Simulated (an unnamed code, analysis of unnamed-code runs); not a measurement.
# Na2MoO4 (Fd-3m): V_Na, q = −1

One charge state (−1) of a vacancy in Na2MoO4 (Fd-3m), run in a cell of 56 host atoms with 1 Na taken out.

Method: plane-wave PAW DFT, PBEsol; relaxation and single points of a defect supercell at fixed charge in a uniform background, in the unnamed code.

### Step 1. The structure

The cell holds 55 atoms: 15 Na, 8 Mo and 32 O. Cell: a = 9.086 Å, b = 9.086 Å, c = 9.086 Å, α = 90.0°, β = 90.0°, γ = 90.0°. It derives from Na2MoO4 (space group Fd-3m). Nearest the centre at fractional (0.375, 0.625, 0.875): O24 at 2.39 Å, O33 at 2.39 Å, O43 at 2.39 Å, O53 at 2.39 Å, O29 at 2.39 Å, O49 at 2.39 Å, Na7 at 3.21 Å, Na4 at 3.21 Å. The cell carries charge −1.

The host's dielectric constants go in as inputs: 2.94 for the electrons alone, 6.43 with the ions, from a response run on this crystal (DFPT, PBEsol) at that run's own cell.

The cell's shortest repeat is 9.1 Å.

### Step 2. Geometry, PBEsol

Each atom starts 0.05 Å or so off its site in a random direction: a symmetric start keeps its symmetry, and would miss off-centre moves and Jahn–Teller distortions. Forces are taken at the zone centre alone. The cell holds 1 electron more than the neutral one, with a uniform background that keeps it neutral on the whole.

File qm1.relax_smeared/input.yaml:

```yaml
crystal:
  lattice:
    - [9.08573038, 0.0, 0.0]
    - [0.0, 9.08573038, 0.0]
    - [0.0, 0.0, 9.08573038]
  atoms:
    - { symbol: Na, position: [0.125, 0.125, 0.125] }
    - { symbol: Na, position: [0.125, 0.625, 0.625] }
    - { symbol: Na, position: [0.625, 0.125, 0.625] }
    - { symbol: Na, position: [0.625, 0.625, 0.125] }
    - { symbol: Na, position: [0.125, 0.375, 0.375] }
    - { symbol: Na, position: [0.125, 0.875, 0.875] }
    - { symbol: Na, position: [0.625, 0.375, 0.875] }
    - { symbol: Na, position: [0.625, 0.875, 0.375] }
    - { symbol: Na, position: [0.375, 0.375, 0.125] }
    - { symbol: Na, position: [0.375, 0.875, 0.625] }
    - { symbol: Na, position: [0.875, 0.375, 0.625] }
    - { symbol: Na, position: [0.875, 0.875, 0.125] }
    - { symbol: Na, position: [0.375, 0.125, 0.375] }
    - { symbol: Na, position: [0.375, 0.625, 0.875] }
    - { symbol: Na, position: [0.875, 0.125, 0.875] }
    - { symbol: Na, position: [0.875, 0.625, 0.375] }
    - { symbol: Mo, position: [0.0, 0.0, 0.5] }
    - { symbol: Mo, position: [0.0, 0.5, 0.0] }
    - { symbol: Mo, position: [0.5, 0.0, 0.0] }
    - { symbol: Mo, position: [0.5, 0.5, 0.5] }
    - { symbol: Mo, position: [0.25, 0.25, 0.75] }
    - { symbol: Mo, position: [0.25, 0.75, 0.25] }
    - { symbol: Mo, position: [0.75, 0.25, 0.25] }
    - { symbol: Mo, position: [0.75, 0.75, 0.75] }
    - { symbol: O, position: [0.36275759, 0.36275759, 0.86275759] }
    - { symbol: O, position: [0.36275759, 0.86275759, 0.36275759] }
    - { symbol: O, position: [0.86275759, 0.36275759, 0.36275759] }
    - { symbol: O, position: [0.86275759, 0.86275759, 0.86275759] }
    - { symbol: O, position: [0.38724241, 0.11275759, 0.11275759] }
    - { symbol: O, position: [0.38724241, 0.61275759, 0.61275759] }
    - { symbol: O, position: [0.88724241, 0.11275759, 0.61275759] }
    - { symbol: O, position: [0.88724241, 0.61275759, 0.11275759] }
    - { symbol: O, position: [0.11275759, 0.11275759, 0.38724241] }
    - { symbol: O, position: [0.11275759, 0.61275759, 0.88724241] }
    - { symbol: O, position: [0.61275759, 0.11275759, 0.88724241] }
    - { symbol: O, position: [0.61275759, 0.61275759, 0.38724241] }
    - { symbol: O, position: [0.11275759, 0.38724241, 0.11275759] }
    - { symbol: O, position: [0.11275759, 0.88724241, 0.61275759] }
    - { symbol: O, position: [0.61275759, 0.38724241, 0.61275759] }
    - { symbol: O, position: [0.61275759, 0.88724241, 0.11275759] }
    - { symbol: O, position: [0.13724241, 0.13724241, 0.86275759] }
    - { symbol: O, position: [0.13724241, 0.63724241, 0.36275759] }
    - { symbol: O, position: [0.63724241, 0.13724241, 0.36275759] }
    - { symbol: O, position: [0.63724241, 0.63724241, 0.86275759] }
    - { symbol: O, position: [0.13724241, 0.36275759, 0.63724241] }
    - { symbol: O, position: [0.13724241, 0.86275759, 0.13724241] }
    - { symbol: O, position: [0.63724241, 0.36275759, 0.13724241] }
    - { symbol: O, position: [0.63724241, 0.86275759, 0.63724241] }
    - { symbol: O, position: [0.38724241, 0.38724241, 0.38724241] }
    - { symbol: O, position: [0.38724241, 0.88724241, 0.88724241] }
    - { symbol: O, position: [0.88724241, 0.38724241, 0.88724241] }
    - { symbol: O, position: [0.88724241, 0.88724241, 0.38724241] }
    - { symbol: O, position: [0.36275759, 0.13724241, 0.63724241] }
    - { symbol: O, position: [0.36275759, 0.63724241, 0.13724241] }
    - { symbol: O, position: [0.86275759, 0.13724241, 0.13724241] }
    - { symbol: O, position: [0.86275759, 0.63724241, 0.63724241] }
  supercell: [1, 1, 1]
  defects: [{ vacancy: 13 }]
total_charge: -1
basis:
  ecutwfc: 420
  xc_grid: 2
hamiltonian:
  xc: pbesol
kpoints:
  mp_grid: { grid: [1, 1, 1] }
scf:
  occupations: { method: fermi_dirac, width: 0.01 }
  max_iter: 100
output:
  forces: true
  charged_corrections: { epsilon: 2.94, static_epsilon: 6.43 }
relax:
  f_tol: 0.01
  max_steps: 80
  random_displacement: { amplitude: 0.05, seed: 5384 }
checkpoint:
  write: "../qm1.relax_smeared.run"
  compress: false
  write_wavefunctions: true
  write_every: 100000
```

Launch:

```bash
> dft run input.yaml --threads 4 --pin off --max-ram 7536MiB --backend cpu --events-out ev --progress --plain --runs-dir out
```

Numbers of over 12 decimals in the logs are rounded to 6 here.

The program printed:

```text
[... repeated set-up lines and file paths are left out, and long positions are rounded to six places ...]
Engine: dft, aarch64-unknown-linux-gnu
Pseudopotentials: kind: paw
Pseudopotential: Na, paw, valence charge 9, recommended cutoff 420 eV (normal), Na.paw
Pseudopotential: Mo, paw, valence charge 14, recommended cutoff 420 eV (normal), Mo.paw
Pseudopotential: O, paw, valence charge 6, recommended cutoff 420 eV (normal), O.paw
Functional definition: PBEsol
  exchange = pbesol_x
  correlation = pbesol_c
Crystal: 55 atoms, lattice volume = 750.032 Å³
Basis set: ecut = 420 eV, 14771 PW (Γ), exchange–correlation on 128×128×128 points (8 copies of the dense FFT grid, shifted against one another)
Bands: 275, of which v1, the nominal top of the filled ones, is band 220 counted from 1 (219 counted from 0)
Symmetry: 1 space group operations
k-points: 1
Non-local potential: Na, projectors of the file, l = 0: 3, l = 1: 2, l = 2: 1
Non-local potential: Mo, projectors of the file, l = 0: 3, l = 1: 2, l = 2: 2, l = 3: 1
Non-local potential: O, projectors of the file, l = 0: 2, l = 1: 2, l = 2: 1
PAW form: soft (Blöchl's): semilocal exchange-correlation on the pseudo side does not see the compensation charge
PAW frozen core: Na, regenerated for the run's functional, and the local potential with it (the file was generated under x = pbe(κ = 0.804, μ = 0.219515), c = pbe(β = 0.066725))
PAW frozen core: Mo, regenerated for the run's functional, and the local potential with it (the file was generated under x = pbe(κ = 0.804, μ = 0.219515), c = pbe(β = 0.066725))
PAW frozen core: O, regenerated for the run's functional, and the local potential with it (the file was generated under x = pbe(κ = 0.804, μ = 0.219515), c = pbe(β = 0.066725))
PAW one-centre angular grid: Na, 110 points (default); XC on 64 Gauss nodes
PAW one-centre angular grid: Mo, 590 points (default); XC on 64 Gauss nodes
PAW one-centre angular grid: O, 110 points (default); XC on 64 Gauss nodes
Initial density: superposition of atomic densities (neutral atoms scaled as one to the charged cell's electrons: chi_scale 0, normalization atom), corrected by the library's trained network
Initial wavefunctions: pseudopotential atomic-orbital guess
Functional: x = pbesol(κ = 0.804, μ = 0.123457), c = pbesol(β = 0.046)
SCF iter   1: F=—  HF=-79288.980488 eV  |F-HF|=—  |Δ(HF+E_count)|=         —  Δρ=1.59e-2  dr2=1.55e0  ethr=1.77e-3  ⟨swp⟩=5.0  Hψ=925  notcnv=0  defer=37
preconditioner: auto → Resta (q_TF=auto, 2.496 Å⁻¹)  ε∞=3.7  [insulator: Δε(μ)=3.595 eV  Ē_g=15.446 eV  σ=0.010 eV  W_gap=1.00  n_scr=202 (ndim 8)  ℏωp=25.2 eV  f_vac=0.063  D(μ)=0.00/eV (n_scr^D=0)  ε∞_Penn≈3.7]
SCF iter   2: F=—  HF=-79288.663501 eV  |F-HF|=—  |Δ(HF+E_count)|=   3.17e-1  Δρ=6.89e-3  dr2=4.72e-1  ethr=3.52e-4  ⟨swp⟩=2.0  Hψ=444  notcnv=0  defer=49
SCF iter   3: F=—  HF=-79288.582747 eV  |F-HF|=—  |Δ(HF+E_count)|=   8.08e-2  Δρ=2.36e-3  dr2=4.42e-2  ethr=1.07e-4  ⟨swp⟩=2.0  Hψ=328  notcnv=0  defer=49
SCF iter   4: F=—  HF=-79288.573861 eV  |F-HF|=—  |Δ(HF+E_count)|=   8.89e-3  Δρ=8.87e-4  dr2=8.31e-3  ethr=1.00e-5  ⟨swp⟩=4.0  Hψ=336  notcnv=0  defer=49
SCF iter   5: F=—  HF=-79288.573124 eV  |F-HF|=—  |Δ(HF+E_count)|=   7.37e-4  Δρ=6.87e-4  dr2=4.22e-3  ethr=1.89e-6  ⟨swp⟩=2.0  Hψ=358  notcnv=0  defer=49
SCF iter   6: F=—  HF=-79288.572529 eV  |F-HF|=—  |Δ(HF+E_count)|=   5.94e-4  Δρ=1.42e-4  dr2=1.57e-4  ethr=9.60e-7  ⟨swp⟩=2.0  Hψ=331  notcnv=0  defer=49
SCF iter   7: F=—  HF=-79288.580322 eV  |F-HF|=—  |Δ(HF+E_count)|=   7.79e-3  Δρ=9.40e-5  dr2=6.62e-5  ethr=3.56e-8  ⟨swp⟩=2.0  Hψ=487  notcnv=0  defer=49
SCF iter   8: F=—  HF=-79288.580342 eV  |F-HF|=—  |Δ(HF+E_count)|=   1.93e-5  Δρ=4.25e-5  dr2=1.31e-5  ethr=1.51e-8  ⟨swp⟩=2.0  Hψ=325  notcnv=0  defer=49
SCF iter   9: F=-79288.580345 eV  HF=-79288.580345 eV  |F-HF|=3.07e-7  |Δ(HF+E_count)|=   3.58e-6  Δρ=1.57e-5  dr2=1.78e-6  ethr=5.68e-10  ⟨swp⟩=2.0  Hψ=850  notcnv=0
SCF 1 converged in 9 iterations: F = -79288.580345 eV  dr2 = 1.78e-6
  greatest PAW one-centre occupation: 0.999 electrons in one spin orbital (limit 2), on the Na atom at site 11 (counted from 0), in its partial waves of l = 0
relax step   1: F+E_penalty+E_count = -79288.58034506 eV  Δ(F+E_penalty+E_count) = +0.000e0 eV  max|allowed force component| = 4.334e0 eV/Å  Δτ_max = 0.0000 Å  (9 SCF iters, dr2 threshold 2.50e-6 eV, accepted)
[... the SCF cycles and remarks between the steps are left out from here to the last step ...]
relax step   2: F+E_penalty+E_count = -79290.34332961 eV  Δ(F+E_penalty+E_count) = -1.763e0 eV  max|allowed force component| = 9.308e-1 eV/Å  Δτ_max = 0.1290 Å  (7 SCF iters, dr2 threshold 1.00e-4 eV, accepted)
relax step   3: F+E_penalty+E_count = -79290.52060022 eV  Δ(F+E_penalty+E_count) = -1.773e-1 eV  max|allowed force component| = 3.360e-2 eV/Å  Δτ_max = 0.1067 Å  (6 SCF iters, dr2 threshold 5.41e-5 eV, accepted)
relax step   4: F+E_penalty+E_count = -79290.52061566 eV  Δ(F+E_penalty+E_count) = -1.544e-5 eV  max|allowed force component| = 3.394e-2 eV/Å  Δτ_max = 0.0000 Å  (7 SCF iters, accepted)
SCF iter   1: F=—  HF=-79290.517137 eV  |F-HF|=—  |Δ(HF+E_count)|=         —  Δρ=6.99e-4  dr2=2.14e-3  ethr=1.24e-5  ⟨swp⟩=5.0  Hψ=633  notcnv=0  defer=45
SCF iter   2: F=—  HF=-79290.516837 eV  |F-HF|=—  |Δ(HF+E_count)|=   3.00e-4  Δρ=3.88e-4  dr2=6.45e-4  ethr=4.85e-7  ⟨swp⟩=1.0  Hψ=317  notcnv=0  defer=45
SCF iter   3: F=—  HF=-79290.516722 eV  |F-HF|=—  |Δ(HF+E_count)|=   1.15e-4  Δρ=2.19e-4  dr2=2.90e-4  ethr=1.47e-7  ⟨swp⟩=2.0  Hψ=348  notcnv=0  defer=45
SCF iter   4: F=—  HF=-79290.516672 eV  |F-HF|=—  |Δ(HF+E_count)|=   4.95e-5  Δρ=3.16e-5  dr2=6.88e-6  ethr=6.58e-8  ⟨swp⟩=2.0  Hψ=400  notcnv=0  defer=45
SCF iter   5: F=—  HF=-79290.521726 eV  |F-HF|=—  |Δ(HF+E_count)|=   5.05e-3  Δρ=3.23e-5  dr2=6.83e-6  ethr=1.56e-9  ⟨swp⟩=3.0  Hψ=451  notcnv=0  defer=45
SCF iter   6: F=—  HF=-79290.521726 eV  |F-HF|=—  |Δ(HF+E_count)|=   3.59e-7  Δρ=8.72e-6  dr2=5.79e-7  ethr=1.55e-9  ⟨swp⟩=2.0  Hψ=324  notcnv=0  defer=45
SCF iter   7: F=—  HF=-79290.521726 eV  |F-HF|=—  |Δ(HF+E_count)|=   4.64e-7  Δρ=7.13e-6  dr2=3.94e-7  ethr=1.32e-10  ⟨swp⟩=2.0  Hψ=401  notcnv=0  defer=45
SCF iter   8: F=-79290.521726 eV  HF=-79290.521726 eV  |F-HF|=8.06e-8  |Δ(HF+E_count)|=   5.06e-8  Δρ=3.50e-6  dr2=9.79e-8  ethr=2.27e-11  ⟨swp⟩=2.0  Hψ=832  notcnv=0
SCF 5 converged in 8 iterations: F = -79290.521726 eV  dr2 = 9.79e-8
relax step   5: F+E_penalty+E_count = -79290.52172633 eV  Δ(F+E_penalty+E_count) = -1.111e-3 eV  max|allowed force component| = 3.844e-3 eV/Å  Δτ_max = 0.0101 Å  (8 SCF iters, accepted)
NSCF: frozen V_eff on 1 k-points
the band table was solved once a step of the walk had ended and its energy, with any forces and stress, was formed, with the checks that follow a solve (995 applications of the Hamiltonian). They found nothing against the state; [...]
SCF converged after 8 iterations
Free energy (F): -79290.521726 eV
Harris-Foulkes:  -79290.521726 eV  (|F-HF|=8.06e-8)
Internal energy: -79290.521726 eV  (E = F + TS)
E sigma→0 (E₀):  -79290.521726 eV
Fermi energy:    6.210994 eV
--- Per-component energies (eV) ---
  E_band       = -5461.156159
  E_kinetic    = 10912.839103
  E_local      = -41754.592193  (includes V_loc(G=0)·N_el)
  E_nonlocal   = 4430.795039
  E_hartree    = 14687.672785
  E_xc         = -4359.363030
  E_vxc        = -5552.536259  (∫ρ·V_xc dr)
  E_paw        = -33816.123096  (= ΣΔE_a)
  E_vpaw       = -2873.092120  (= ΣTr[D̂ρ^β])
  E_aug_tail   = 0.080145  (compensation charges beyond the density's cutoff)
  E_ewald      = -29395.454494
  E_core_change = 3.624014  (= ΣΔE_core)
  E_smearing   = -0.000000  (= −TS)
  E_closure    = -0.000000  (closes the sum)
  E_deformation_potential = -13.655830  (in the stress; not in F)
  Σ components = -79290.521726   (vs F -79290.521726, Δ=0.00e0)
--- Forces (eV/Å), atoms counted from 1 ---
  atom   1  Na     0.00022816     0.00087629    -0.00006416
  atom   2  Na     0.00190001    -0.00104086     0.00232027
  [... 1 atom left out ...]
  atom   4  Na    -0.00228759     0.00142272    -0.00202768
  [... 1 atom left out ...]
  atom   6  Na     0.00213145    -0.00235255     0.00141133
  atom   7  Na    -0.00160073     0.00201103    -0.00077456
  [... 16 atoms left out ...]
  atom  24  O     -0.00042786     0.00225669    -0.00041312
  [... 4 atoms left out ...]
  atom  29  O      0.00116481    -0.00064570     0.00230174
  [... 3 atoms left out ...]
  atom  33  O      0.00220627     0.00038742     0.00003007
  [... 9 atoms left out ...]
  atom  43  O     -0.00179738     0.00038066    -0.00055416
  [... 5 atoms left out ...]
  atom  49  O      0.00121661    -0.00230321     0.00062207
  [... 3 atoms left out ...]
  atom  53  O     -0.00053715    -0.00049339    -0.00347876
  [... 2 atoms left out ...]
  max |Σ_I F_I| component: 2.69e-5 eV/Å
--- Charged-cell corrections in eV (Makov–Payne, q = -1.000 e, ε = 6.430) ---
  F (periodic)     = -79290.521726  (uncorrected; the corrections below are reported, never added to it)
  E_corr1          = +0.349668  (monopole, q²α_M/2εL)
  F Makov-Payne    = -79290.172058  (F + E_corr1; no measured alignment; for a localised charge, not one spread in a band: unchecked)
  no potential alignment in this run, which stands beside a crystal: run the host's input off dft write-host-input, and read the two finished runs by dft place-levels (neither reads a slab, a wire or a sheet, whose cell leaves a vacuum)
--- Band table (eV) ---
  k-point 0: bands = ["-56.2888", "-56.2882", "-56.1762", "-56.1759", [... 267 left out ...] "13.9700", "14.0381", "14.0382", "14.0793"]
--- Relaxed structure (5 steps of the walk, 5 accepted, 0 SCFs on fresh bases) ---
  F+E_penalty+E_count = -79290.52172633 eV   max|allowed force component| = 3.844e-3 eV/Å
  atoms:
    - { symbol: Na, position: [0.126313, 0.125133, 0.124012] }
    - { symbol: Na, position: [0.135316, 0.619233, 0.635678] }
    [... 1 atom left out ...]
    - { symbol: Na, position: [0.614682, 0.631075, 0.114993] }
    [... 1 atom left out ...]
    - { symbol: Na, position: [0.135289, 0.864851, 0.881274] }
    - { symbol: Na, position: [0.614620, 0.385506, 0.869370] }
    [... 16 atoms left out ...]
    - { symbol: O, position: [0.360469, 0.348921, 0.860884] }
    [... 4 atoms left out ...]
    - { symbol: O, position: [0.389484, 0.610645, 0.599060] }
    [... 3 atoms left out ...]
    - { symbol: O, position: [0.098742, 0.610666, 0.889855] }
    [... 9 atoms left out ...]
    - { symbol: O, position: [0.651210, 0.639688, 0.860822] }
    [... 5 atoms left out ...]
    - { symbol: O, position: [0.389461, 0.901393, 0.889838] }
    [... 3 atoms left out ...]
    - { symbol: O, position: [0.360517, 0.639676, 0.151663] }
    [... 2 atoms left out ...]
```

The job ended after 19 s (4 threads of Arm Neoverse V2, shared host; peak memory 1 GiB).

The steps of the relaxation:

```
step  energy less that of the first step (eV)  largest force component (eV/Å)
   1                                   0.0000                          4.3345
   2                                  -1.7630                          0.9308
   3                                  -1.9403                          0.0336
   4                                  -1.9403                          0.0339
   5                                  -1.9414                          0.0038
```

The atoms that moved most (Å, from the sites as typed, ahead of the random displacement, the mean shift of all atoms taken out):

```
atom      dx      dy      dz  length
 Na7  -0.094   0.094  -0.054   0.144
 Na2   0.094  -0.054   0.094   0.143
 Na4  -0.094   0.054  -0.094   0.143
Na10   0.054  -0.094   0.094   0.143
 Na6   0.094  -0.094   0.054   0.143
 Na9  -0.053   0.093  -0.093   0.142
 O53  -0.020   0.021   0.128   0.131
 O29   0.020  -0.021  -0.128   0.131
```

The largest force component ends at 0.0038 eV/Å, within the tolerance of 0.01 eV/Å. The energy fell by 1.94 eV, counted from the randomly displaced start.

The atoms nearest to the centre after the run:

```
atom  distance (Å)
 O29         2.514
 O24         2.515
 O43         2.516
 O33         2.517
 O49         2.518
 O53         2.521
 Na2         3.078
 Na7         3.079
Na10         3.079
 Na6         3.082
 Na9         3.082
 Na4         3.082
```

(Part 1 of 2 ends here.)

[Logs are printed without paths, hosts, clocks, repeated set-up lines and the standing remarks that a program may print on its own settings, such as how far it seeks lower states.]

[Hosts, paths, dates, database ids (printed as entryN), source tags and the programs' standing remarks are cut or masked in the printed files.]

[A defect's name tells the site on which it was built; relaxed atoms can leave that site.]

[For some hosts the program warned that the k-mesh of the response run may be too coarse for force constants and the static dielectric constant; such warnings are not shown here.]
